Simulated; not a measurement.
# Formation energy and levels of the substitutional impurity Hf_Mg in MgF2 (P4_2/mnm), part 2 of 2

Charge states of Hf_Mg in MgF2 (P4_2/mnm), set against the band edges. Model: a cell of 72 host atoms with 1 Mg taken out and 1 Hf put in.

Place-levels on PBEsol runs: charge-transition levels and formation energies with image-charge correction and potential alignment at the atomic sites; PAW set soft_1.

So far: Set-up; The runs of each charge state; place-levels, PBEsol.

### Step 3. place-levels, PBEsol (continued)

Levels between the charges placed, in eV above the valence top:

|  | gap (eV) | (+2/+1) | (+1/0) | (0/−1) |
| --- | --- | --- | --- | --- |
| PBEsol | 6.89 | 4.69 | 6.61 | 7.21 |

Corrections by state:

| charge | moment (μB) | image terms and alignment (eV) | band filling (eV) | ε used | over the lowest of its charge, as the program ranks them, band filling apart (eV) |
| --- | --- | --- | --- | --- | --- |
| +2 | 0.0 | 2.304 | - | principal values (4.84, 5.73, 5.73) | 0.000 |
| +1 | 1.0 | 0.766 | - | principal values (4.84, 5.73, 5.73) | 0.000 |
| 0 | 2.0 | 0.000 | - | - | 0.000 |
| −1 | 1.0 | -0.088 | - | principal values (4.84, 5.73, 5.73) | 0.000 |
| 0 | 0.0 | 0.000 | - | - | 0.070 |

The charged structures listed were also run neutral, and place-levels reads from each pair, by the potential or the spins, how wide the charge is by which they differ; that can be the carrier of either run.

| charge | rms radius (Å) | spread where it is widest against the cell (Å) | wide from (Å) | reading |
| --- | --- | --- | --- | --- |
| +2 | 4.0 | 2.29 | 1.61 | wide |
| +1 | 1.9 | 1.25 | 1.59 | narrow |
| −1 | 2.3 | 1.40 | 1.59 | narrow |

The neutral runs of these pairs need not share the spin of the lowest neutral state, and very wide values only mean spread over the cell.

From the program's caveats on the states, each cut to its opening words:

- charge +2: it parts from the run at its places by a charge that spreads by about 2.3 Å along one vector (1.6 Å or more is wide), by its potential at epsilon [2.03, 2.03, [...]
- charge +2: its alignment with the host at atomic sites is doubtful: the mean over the far sites moves by +0.1183 eV from their farther parts to their nearer, more than [...]
- charge +2, 0: its displacements don't fall off away from the defect: farther atoms stand 0.034 Å off the host's places
- charge +1 (1 μB): its alignment with the host at atomic sites is doubtful: the mean over the far sites moves by +0.0619 eV from their farther parts to their nearer, more than [...]
- charge +1 (1 μB): its displacements don't fall off away from the defect: farther atoms stand 0.019 Å off the host's places
- charge +1 (1 μB): flagged: stability check not made
- charge 0 (2 μB): its displacements don't fall off away from the defect: farther atoms stand 0.026 Å off the host's places
- charge −1 (1 μB): the far atoms show a dipole or second moment of the defect's charge, for which the correction takes or leaves out 0.05 eV: further moments aren't read, and the [...]
- charge −1 (1 μB): its displacements don't fall off away from the defect: farther atoms stand 0.049 Å off the host's places

The host's formation energy from the elements is -3.531 eV per atom; it sets how far the chemical potentials can move.

Limit set by the element alone; other compounds of these elements are not counted. Chemical potentials from the elements' reference states: F 0.00 eV, Mg -10.59 eV, Hf 0.00 eV. Formation energies (F-rich), with the Fermi level at the valence top and at the conduction bottom (gap 6.89 eV):

| charge | at valence top (eV) | at conduction bottom (eV) | correction included (eV) |
| --- | --- | --- | --- |
| +2 | -16.80 | -3.02 | 2.30 |
| +1 | -12.11 | -5.22 | 0.77 |
| 0 | -5.50 | -5.50 | 0.00 |
| −1 | 1.71 | -5.18 | -0.09 |

```csv
Fermi level (eV),lowest formation energy (eV)
0.00,-16.80
0.63,-15.55
1.25,-14.29
1.88,-13.04
2.50,-11.79
3.13,-10.54
3.76,-9.28
4.38,-8.03
5.01,-7.10
5.64,-6.47
6.26,-5.84
6.89,-5.50
```

Limit set by the element alone; other compounds of these elements are not counted. Chemical potentials from the elements' reference states: Mg 0.00 eV, F -5.30 eV, Hf 0.00 eV. Formation energy by charge state (Mg-rich; gap 6.89 eV):

| charge | at valence top (eV) | at conduction bottom (eV) | correction included (eV) |
| --- | --- | --- | --- |
| +2 | -6.20 | 7.57 | 2.30 |
| +1 | -1.51 | 5.37 | 0.77 |
| 0 | 5.09 | 5.09 | 0.00 |
| −1 | 12.30 | 5.42 | -0.09 |

(Fermi level (eV), lowest formation energy (eV)): (0.00, -6.20), (0.63, -4.95), (1.25, -3.70), (1.88, -2.45), (2.50, -1.20), (3.13, 0.05), (3.76, 1.31), (4.38, 2.57), (5.01, 3.50), (5.64, 4.12), (6.26, 4.75), (6.89, 5.09)

### Step 4. The same at the relaxations' own k-points

The relaxations' own energies give the levels at their sampling, for comparison.

File levels.relax_mesh.yaml:

```yaml
host:
  run: host.relax.run
  levels_from: { run: edges.relax.run }
states: [qm1_M1.relax.run, q0.relax.run, qp1_M1.relax.run, qp2.relax.run, q0_M2.relax.run]
chemical_potentials:
  Mg:
    energy: -1912.054729
    dataset: "<sha256 of the dataset>"
  Hf:
    energy: -15598.803721
    dataset: "<sha256 of the dataset>"
```

Started as:

```console
$ dft place-levels levels.relax_mesh.yaml -- --threads 4 --pin off --max-ram 15073MiB
```

Log:

```text
(+2/+1) 4.690 eV above the valence edge, 2.198 eV under the conduction edge
(+1/0) 6.606 eV above the valence edge, 0.282 eV under the conduction edge
(0/-1) 7.208 eV above the valence edge, in the conduction band
formation energy of charge +2: -6.205 eV with the Fermi level at the valence edge
formation energy of charge +1: -1.515 eV with the Fermi level at the valence edge
formation energy of charge 0: +5.090 eV with the Fermi level at the valence edge
formation energy of charge -1: +12.299 eV with the Fermi level at the valence edge
  edges by pbesol of host.levels_from (edges.relax.run), its mesh sampled to repeats of 27.57 Å (the valence edge +0.099 eV and the conduction edge -0.585 eV from those of the host's own run), gap 6.887 eV; the host is sampled to repeats of 13.06 Å
[... the lines on each state left out ...]
```

The job ended after 0.2 s (4 threads of Arm Neoverse V1, shared host).

Levels between neighbouring charges, in eV above the valence top:

|  | gap (eV) | (+2/+1) | (+1/0) | (0/−1) |
| --- | --- | --- | --- | --- |
| one point at (¼, ¼, ¼) | 6.89 | 4.69 | 6.61 | 7.21 |
| a 2×2×2 shifted mesh | 6.89 | 4.69 | 6.61 | 7.21 |

Going from one point at (¼, ¼, ¼) to a 2×2×2 shifted mesh moves the levels that carry no band-filling term by up to 0.00 eV and formation energies against the elements by up to 0.00 eV.

### Step 5. Outcome

```
gap of the host                                                          : 6.89 eV (PBEsol)
level (plus 2/plus 1)                                                    : 4.69 eV above the valence top
level (plus 1/0)                                                         : 6.61 eV above the valence top
level (0/minus 1)                                                        : 7.21 eV above the valence top, past the conduction bottom
lowest of the charges placed, just above the valence top (0.02 eV)       : +2
lowest of the charges placed, just below the conduction bottom (0.02 eV) : 0
lowest formation energy at mid-gap of the charges run, F-rich            : -9.91 eV
lowest formation energy at mid-gap of the charges run, Mg-rich           : 0.68 eV
```

What this shows: Of the charges placed (−1, 0, +1 and +2), the lowest changes at 4.69 eV (+2/+1) and 6.61 eV (+1/0) above the valence top, in a gap of 6.89 eV. (+1/0) lies nearer to a band edge than the share of the finite-size correction in it (0.77 eV), and that correction holds for a localised charge alone. Charges above +2 were not placed, so these runs say nothing of levels that involve them. States placed: +2 at 0 μB; +1 at 1 μB; 0 at 2 μB and 0 μB; −1 at 1 μB. Other spin states or structures, where not listed, weren't placed. Corrections reach 2.3 eV, so the cell is small for these charges and their levels are rough. Hf is taken at its element; compounds, which aren't counted here, bound the chemical potentials and would shift these formation energies. The lowest formation energy (F-rich) is negative across the gap, so the defect would form by itself: these chemical potentials lie beyond what competing compounds allow, or the host is unstable against it. Going from one point at (¼, ¼, ¼) to a 2×2×2 shifted mesh moves the levels that carry no band-filling term by up to 0.00 eV and formation energies against the elements by up to 0.00 eV. The program doubts the alignment of potentials for at least one state, a sign that the cell is small. What this leaves open: PBEsol makes the gap too small and tends to spread out bound carriers; where a gas molecule sets a chemical potential or the host's formation energy, its binding is uncorrected; spin–orbit coupling, which can matter with heavy atoms, is left out.

[Logs are printed without paths, hosts, clocks, repeated set-up lines and the standing remarks that a program may print on its own settings, such as how far it seeks lower states.]

[Hosts, paths, dates, database ids (printed as entryN), source tags and the programs' standing remarks are cut or masked in the printed files.]

[Where a table of states has a column of steps, it counts the stored structures, which are thinned; the runs took as many ionic steps or more.]

[A defect's name tells the site on which it was built; relaxed atoms can leave that site.]

[For some hosts the program warned that the k-mesh of the response run may be too coarse for force constants and the static dielectric constant; such warnings are not shown here.]
